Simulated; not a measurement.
# ZnS (F-43m): Li_i (void), q = 0, part 2 of 2

How does the lattice of ZnS (F-43m) respond to Li_i (void) at charge 0, and which states lie at the filling edge? The model is a cell of 54 host atoms with 1 Li put in.

Plane-wave PAW DFT, r2SCAN; relaxation and single points of a defect supercell.

So far: The starting structure; Geometry, r2SCAN.

## (3) Single point

Level of this step: plane-wave PAW DFT, r2SCAN; single point of a neutral defect supercell on the structure relaxed with r2SCAN; PAW set soft_1.

Defect states can disperse in a cell of this size, so the energy is taken again at a 2×2×2 shifted mesh, on the relaxed structure. This run also reports how far each state near the gap is spread, and the spin density at the nuclei.

The sampling is now a 2×2×2 shifted mesh.

q0_M1.point/input.yaml

```yaml
crystal:
  checkpoint: "../q0_M1.relax.run"
  host: checkpoint
basis:
  ecutwfc: 500
  xc_grid: 2
hamiltonian:
  xc: r2scan
  pseudopotentials: { kind: paw, paw: { folder: soft_1 } }
kpoints:
  mp_grid: { grid: [2, 2, 2], shift: [0.5, 0.5, 0.5] }
magnetization:
  spin_polarized: true
  initial_magnetization: 1
  spin_locking: { lock_magnetization: hard }
scf:
  occupations: { method: fermi_dirac, width: 0.01 }
  max_iter: 60
output:
  forces: true
  eigenvalues: true
  charged_corrections:
    epsilon: 6.09
    static_epsilon: 9.21
    defect_position: [0.083333, 0.75, 0.75]
  eigenstates: { localisation: true }
  populations: true
  efg: {}
  band_densities: [{ bands: [v1, v1] }, { bands: [c1, c1] }]
  write_density: true
  write_potential: true
  volumetric_format: npy
checkpoint:
  read: "../q0_M1.relax.run"
  write: "../q0_M1.point.run"
  compress: false
  write_wavefunctions: false
  write_every: 100000
```

Launch:

```console
dft run input.yaml --threads 4 --pin off --max-ram 15073MiB --backend cpu --events-out ev --progress --plain --runs-dir out
```

Numbers of over 12 decimals in the logs are rounded to 6 here.

Log:

```text
[...]
crystal.checkpoint: the structure is that of <dir>, a `relax` run, at its step 7: its result, under r2scan at a charge of 0 e; 55 atoms read, 0 with a starting moment; crystal.structure_sha256 for this input is
[...]
Crystal: 55 atoms, lattice volume = 1057.178 Å³
Basis set: ecut = 500 eV, 26813 PW (Γ), exchange–correlation on 180×180×180 points (8 copies of the dense FFT grid, shifted against one another)
Bands: 300, of which v1, the nominal top of the filled ones, is band 245 counted from 1 (244 counted from 0)
Symmetry: 1 space group operations
[...]
k-points: 4 of 8 (time reversal used)
[...]
Stability of the state it starts from, as read at its close in the collinear treatment: not read, because the mixer in use, unlike msr1, does not test its closes by its own steps (another_mixer); its run was given moments
Starting moments: Σ|m| = 1 μB on 55 of 55 sites; this step starts from the density that it was given
[...]
SCF iter  11: F=-114506.614173 eV  HF=-114506.614173 eV  |F-HF|=5.97e-10  |Δ(HF+E_count)|=   1.21e-7  Δρ=9.40e-7 (↑9.00e-7 ↓9.40e-7)  dr2=2.44e-8  dr2_τ=9.21e-11  dr2_m=4.68e-10  M=1.000 μB ∫|m|=1.029 μB  ethr=2.04e-11  ⟨swp⟩=24.5  Hψ=24909  notcnv=0
SCF 1 converged in 11 iterations: F = -114506.614173 eV  dr2 = 2.44e-8
[...]
this state was not tested for a lower state beside it, because the mixer in use, unlike msr1, does not test its closes by its own steps (another_mixer; see scf.mixing.algorithm and scf.lower_state_search)
SCF converged after 11 iterations
Magnetization: 1.0000 μB (245.0000 up, 244.0000 down)
Absolute magnetization: 1.0446 μB (∫|ρ↑−ρ↓|, with the PAW one-centre terms)
[...]
Per-site moments (μB) at R_I (Å): [(0.00585101, 0.961014), (0.0088104, 0.957641), (0.0068666, 0.959733), [... 52 left out ...]
Free energy (F): -114506.614173 eV
[...]
Internal energy: -114506.608045 eV  (E = F + TS)
E sigma→0 (E₀):  -114506.611109 eV
Entropy (-TS):   -0.006128 eV (-0.111 meV/atom)
Fermi energy:    9.143575 (↑ 9.499284, ↓ 7.195323) eV
[...]
--- Forces (eV/Å), atoms counted from 1 ---
  atom   1  Zn     0.01285193     0.02280365     0.01868195
  atom   2  S     -0.03618377    -0.03475673    -0.03340886
  [... 2 atoms left out ...]
  atom   5  Zn     0.03530683     0.02985799     0.03679200
  [... 4 atoms left out ...]
  atom  10  S     -0.07419573    -0.04372849    -0.04031851
  [... 1 atom left out ...]
  atom  12  S     -0.04013379     0.00306110    -0.04226588
  atom  13  Zn     0.03491075     0.03834147     0.02542337
  [... 2 atoms left out ...]
  atom  16  S     -0.04058856    -0.04347987     0.00686371
  atom  17  Zn     0.05260713     0.06080681     0.05473796
  [... 17 atoms left out ...]
  atom  35  Zn     0.02258743     0.04026408     0.03954198
  [... 12 atoms left out ...]
  atom  48  S     -0.03878766    -0.04427459    -0.07731433
  [... 3 atoms left out ...]
  atom  52  S     -0.03828733    -0.08230824    -0.03861713
  [... 2 atoms left out ...]
  atom  55  Li     0.00465693    -0.02257782    -0.00889764
  max |Σ_I F_I| component: 8.25e-4 eV/Å
--- PAW observables at the nuclei: V_zz in 10²¹ V/m², potentials from the cell's mean, atoms counted from 1 ---
  [... 8 lines on atoms farther from the defect left out ...]
  atom   5  Zn V_zz =    -4.147394   η = 0.0919   by run symmetry: allowed
            electrostatic potential = -3942.251730 V   contact ρ = 169882.319259 e/Å³   contact ρ_s (e/Å³): all electrons +2.223717, valence +2.248984
  [... 8 lines on atoms farther from the defect left out ...]
  atom  10  S  V_zz =    -1.338054   η = 0.4590   by run symmetry: allowed
[...]
atom  12  S  V_zz =    -1.209279   η = 0.3990   by run symmetry: allowed
[...]
atom  13  Zn V_zz =    -4.187181   η = 0.0789   by run symmetry: allowed
[...]
atom  16  S  V_zz =    -1.207263   η = 0.3844   by run symmetry: allowed
[...]
atom  17  Zn V_zz =    -4.562288   η = 0.0247   by run symmetry: allowed
[...]
atom  35  Zn V_zz =    -4.210137   η = 0.0757   by run symmetry: allowed
[...]
atom  48  S  V_zz =    -1.351008   η = 0.4483   by run symmetry: allowed
[...]
atom  52  S  V_zz =    -1.373080   η = 0.4229   by run symmetry: allowed
[...]
atom  55  Li V_zz =    -0.015902   η = 0.0997   by run symmetry: allowed
[...]
--- Band table (eV; the first three rows and the last of 8) ---
[...]
[... further k-points left out ...]
--- Löwdin populations: 55 sites ---
  site symbol       q [e]    m [muB]
     0     Zn     10.6903     0.0166
     1      S      7.1334     0.0096
  [... 2 atoms left out ...]
     4     Zn     10.7124     0.0345
  [... 4 atoms left out ...]
     9      S      7.1323     0.0156
  [... 1 atom left out ...]
    11      S      7.1308     0.0148
    12     Zn     10.7130     0.0349
  [... 2 atoms left out ...]
    15      S      7.1308     0.0148
    16     Zn     10.7111     0.0322
  [... 17 atoms left out ...]
    34     Zn     10.7132     0.0351
  [... 12 atoms left out ...]
    47      S      7.1322     0.0156
  [... 3 atoms left out ...]
    51      S      7.1320     0.0155
  [... 2 atoms left out ...]
    54     Li      2.4124     0.0126
  spilling = 0.010867 (of n_electrons = 489.000000)
--- Band densities, each state counted as filled ---
  window                                       electrons  max residual (eV)  cut levels
  bands: [v1, v1]                    1.000000 + 1.000000             1.3e-4           0
  bands: [c1, c1]                    1.000000 + 1.000000             8.8e-5           0
```

Wall time 7.9 min (4 threads of Arm Neoverse V1, shared host); peak memory 8.2 GiB; 31 min of CPU time.

In the SCF lines HF is the Harris–Foulkes energy and dr2 the Hartree energy of the density residual, in eV; the loop may stop once dr2 is under the threshold and the program's other checks hold. Hψ counts applications of the Hamiltonian.

Under r2SCAN at a 2×2×2 shifted mesh the largest force component on this structure is 0.08 eV/Å.

States next to the filling edge at the first k-point, on the run's own zero (eigenstates.tsv). The participation number counts the atoms that a state is spread over, of 55; bands count from 0.

```csv
spin,band,energy (eV),occupation,participation,largest share on,share
down,238,4.982,1.00,36.8,S34,0.04
down,239,5.094,1.00,43.1,S20,0.04
down,240,5.171,1.00,42.8,S32,0.04
down,241,5.172,1.00,42.7,S2,0.03
down,242,5.590,1.00,41.1,S20,0.04
down,243,5.591,1.00,41.0,S20,0.04
down,244,8.793,0.00,53.6,Zn13,0.03
down,245,9.461,0.00,47.1,Zn25,0.03
down,246,9.651,0.00,45.9,Zn17,0.04
down,247,9.815,0.00,47.9,Zn35,0.04
down,248,9.818,0.00,48.2,Zn5,0.04
up,240,5.159,1.00,42.8,S32,0.04
up,241,5.160,1.00,42.7,S2,0.03
up,242,5.579,1.00,41.0,S20,0.04
up,243,5.580,1.00,41.0,S20,0.04
up,244,8.738,1.00,53.2,Zn13,0.03
up,245,9.398,1.00,45.4,Zn25,0.03
up,246,9.599,0.00,43.9,Zn17,0.04
up,247,9.778,0.00,45.5,Zn35,0.05
up,248,9.780,0.00,45.8,Zn5,0.05
up,249,9.797,0.00,38.7,Zn13,0.05
up,250,9.797,0.00,38.8,Zn35,0.05
```

Löwdin populations of the atoms near the centre, and their excess over far atoms of the same element, which can also hold differences between inequivalent host sites (the log counts sites from 0):

```csv
atom,distance from the centre (Å),electrons,excess
Li55,0.01,2.412,-
Zn35,2.51,10.713,0.028
Zn5,2.51,10.712,0.027
Zn13,2.52,10.713,0.028
Zn17,2.52,10.711,0.026
S10,2.65,7.132,0.000
S16,2.65,7.131,-0.001
S12,2.65,7.131,-0.001
```

The atoms' spheres hold 0.48 of the 1 μB, none over 0.02 μB.

Contact couplings A = (2/3) μ0 ge μB gN μN ρs / (2S h), for each element's most abundant magnetic isotope:

| atom | isotope | distance from the centre (Å) | contact spin density (e/Å³) | A (MHz) |
| --- | --- | --- | --- | --- |
| Zn35 | 67Zn | 2.51 | 2.26 | 93.9 |
| Zn13 | 67Zn | 2.52 | 2.25 | 93.4 |
| Zn5 | 67Zn | 2.51 | 2.22 | 92.3 |
| Zn17 | 67Zn | 2.52 | 2.20 | 91.3 |
| S12 | 33S | 2.65 | 1.35 | 68.6 |
| S16 | 33S | 2.65 | 1.33 | 67.9 |
| S54 | 33S | 2.66 | 1.33 | 67.7 |
| S52 | 33S | 2.66 | 1.24 | 63.1 |
| S48 | 33S | 2.66 | 1.24 | 63.0 |
| S10 | 33S | 2.65 | 1.24 | 62.9 |

Spin density in the ac plane at fractional y = 0.750, through the centre, with atoms of Li within 0.45 Å of it.

Ten even steps from '0' (0.06 × 1e-3 e/Å³) to '9' (5.06 × 1e-3 e/Å³), each cell a mean:
```
77531111211221100011123321112455
67531000122221000001122210000135
45431000012221000000112210000012
12322100001221100000011110000001
10122211111221100000011111101111
31332233333322211111111112222344
75311235666543222211222112234567
98521124678864322221122211235679
88631112456775311121112211123446
66531001245675310011222210001345
55421000023554310000122210000124
33321000002343210000011110000012
22211000001222211000001111000001
12211111112222211111111111111111
22111112233322111222222111112222
22111112223432111122232211112222
12110001111332100111122210001211
22100000011232100000112210000111
22100000001221000000112210000012
22110000000111000000011111000001
22211000000111100000011111111112
33221111111111111111221222234444
64322222222211111123333222345677
86422122222221111122344321235667
```
Columns run along a (11.4 Å), rows up along c (11.4 Å). Atoms in or near the plane, at fractional coordinates: Li at (0.08, 0.75).

Valence density in the ac plane at fractional y = 0.750, through the centre, with atoms of Li within 0.45 Å of it. It is the smooth field of the valence electrons, not physical close to the nuclei.

Ten steps, logarithmic in the rise over the least value, from '0' (0.0 e/Å³) to '9' (5.9 e/Å³), each cell a mean:
```
43110012455421001134554210012345
33211111244432111123444211111233
22211111122221111111222211111112
11111111111111111111111111111111
15631111100000001111000000011111
17995111110000001111100000011111
13896112222100001233321000012222
32122112344310001234542100012344
43211112345431101134554210012345
43211111234432111123444211111234
32111111122322111111222211111122
11111111111111111111111111111111
00000011100000001111000000011110
00000011110000000111100000011111
10000012332100001223211000012332
32100013444310001234432100012444
53210012455421001134553210012355
43211111244432111123444211111234
32211111122221111111232211111112
11111111111111111111111111111111
00000011100000001111000000011110
00000011110000001111100000011211
10000012332100001223221000012332
32100013444310001234442100012444
```
Columns run along a (11.4 Å), rows up along c (11.4 Å). Atoms in or near the plane, at fractional coordinates: Li at (0.08, 0.75).

Electrostatic potential energy in the ac plane at fractional y = 0.750, through the centre, with atoms of Li within 0.45 Å of it. With pseudopotentials it is smooth inside the atoms' cores, unlike the true potential.

Values in eV, 13 rows by 16 columns, each cell a mean:
```
  2   9  10   8  -3  -7   7  10  10   2  -9   3  10  10   7  -2
  6   8  10  10   9   6   8  10  10  10   7   7  10  10  10   8
 -3  -6   5  10  10  10  10  10  10  10  10  10  10  10  10   8
  1 -10  -4   7   6   8  10  10   8   4   5   9  10   9   7   6
  3   6   6   7   0  -5   6  10   9  -2 -10   4  10   9   4  -7
  4   9  10  10   8   2   6  10  10   8   3   5   9  10   9   3
  9  10  10  10  10  10   9  10  10  10  10  10  10  10  10  10
 10  10  10   9   8   9  10  10   9   8   9  10  10  10   8   8
  2   9  10   7  -6  -1   9  10   8  -2  -5   7  10  10   4  -8
 -2   8  10   9   3  -4   6  10  10   5  -5   3   9  10   8  -2
  8   9  10  10  10   9   9  10  10  10   9   8  10  10  10   9
 10  10  10   9   9  10  10  10  10   9  10  10  10  10   9   9
  7  10  10   7  -1   4  10  10   8   1   1   9  10   9   4  -2
```
Columns run along a (11.4 Å; values clipped at the 3rd and 97th percentile), rows up along c (11.4 Å). Atoms in or near the plane, at fractional coordinates: Li at (0.08, 0.75).

From the caveats of place-levels on the r2SCAN run of this state at a 2×2×2 shifted mesh, each cut to its opening words:

- charge 0 (1 μB): a band-filling correction moves a carrier to the host's band edge, which changes its energy by -0.738 eV
- charge 0 (1 μB): its alignment with the host at atomic sites is doubtful: the mean over the far sites moves by -0.0647 eV from their farther parts to their nearer, more than [...]
- charge 0 (1 μB): its moments are held at its close (magnetization.spin_locking), by a field of 0.353 eV a Bohr magneton, and its energy and levels are of the state that this [...]
- charge 0 (1 μB): flagged: stability check not made

## (4) What came out

| Quantity | Value |
| --- | --- |
| charge | 0 |
| total moment | 1.00 μB, locked in the input |
| energy gained in the first finished relaxation of this state as set up | 1.10 eV, from the start as set up |
| largest displacement from the places given at the start | 0.18 Å |
| neighbours of Li55 | Zn 2.50, Zn 2.51, Zn 2.52, Zn 2.52, S 2.64, S 2.65, S 2.65, S 2.66, S 2.66, S 2.67 Å |
| states at the filling edge | filled in part |

What this shows: At charge 0 the cell relaxes by 1.10 eV from its start (a figure that depends in part on that start) in its first finished relaxation; after the last one (r2SCAN) atoms stand up to 0.18 Å from the places given at the start. place-levels (r2SCAN) holds charge 0 at 1 μB, and puts (+1/0) at 2.70 eV (with band filling) above the valence top, with a gap of 2.70 eV. The energy fell by 1.100 eV from the randomly displaced start; against the sites as typed, Zn17 ends farthest off, by 0.18 Å, once the mean shift is taken out. Under r2SCAN at a 2×2×2 shifted mesh, some levels at the filling edge are filled in part, under a smearing of 0.01 eV. Under r2SCAN at a 2×2×2 shifted mesh, the place-levels run that reads this state adds a band-filling term of -0.74 eV, which it does where it finds carriers beyond a band edge of the host. Under r2SCAN the spin or a carrier reads as spread out; as far as it is, those hyperfine couplings shrink as the cell grows and aren't those of a centre alone. What this leaves open: r2SCAN makes the gap too small and tends to spread out bound carriers.

[Logs are printed without paths, hosts, clocks, repeated set-up lines and the standing remarks that a program may print on its own settings, such as how far it seeks lower states.]

[Hosts, paths, dates, database ids (printed as entryN), source tags and the programs' standing remarks are cut or masked in the printed files.]

[A defect's name tells the site on which it was built; relaxed atoms can leave that site.]

[For some hosts the program warned that the k-mesh of the response run may be too coarse for force constants and the static dielectric constant; such warnings are not shown here.]
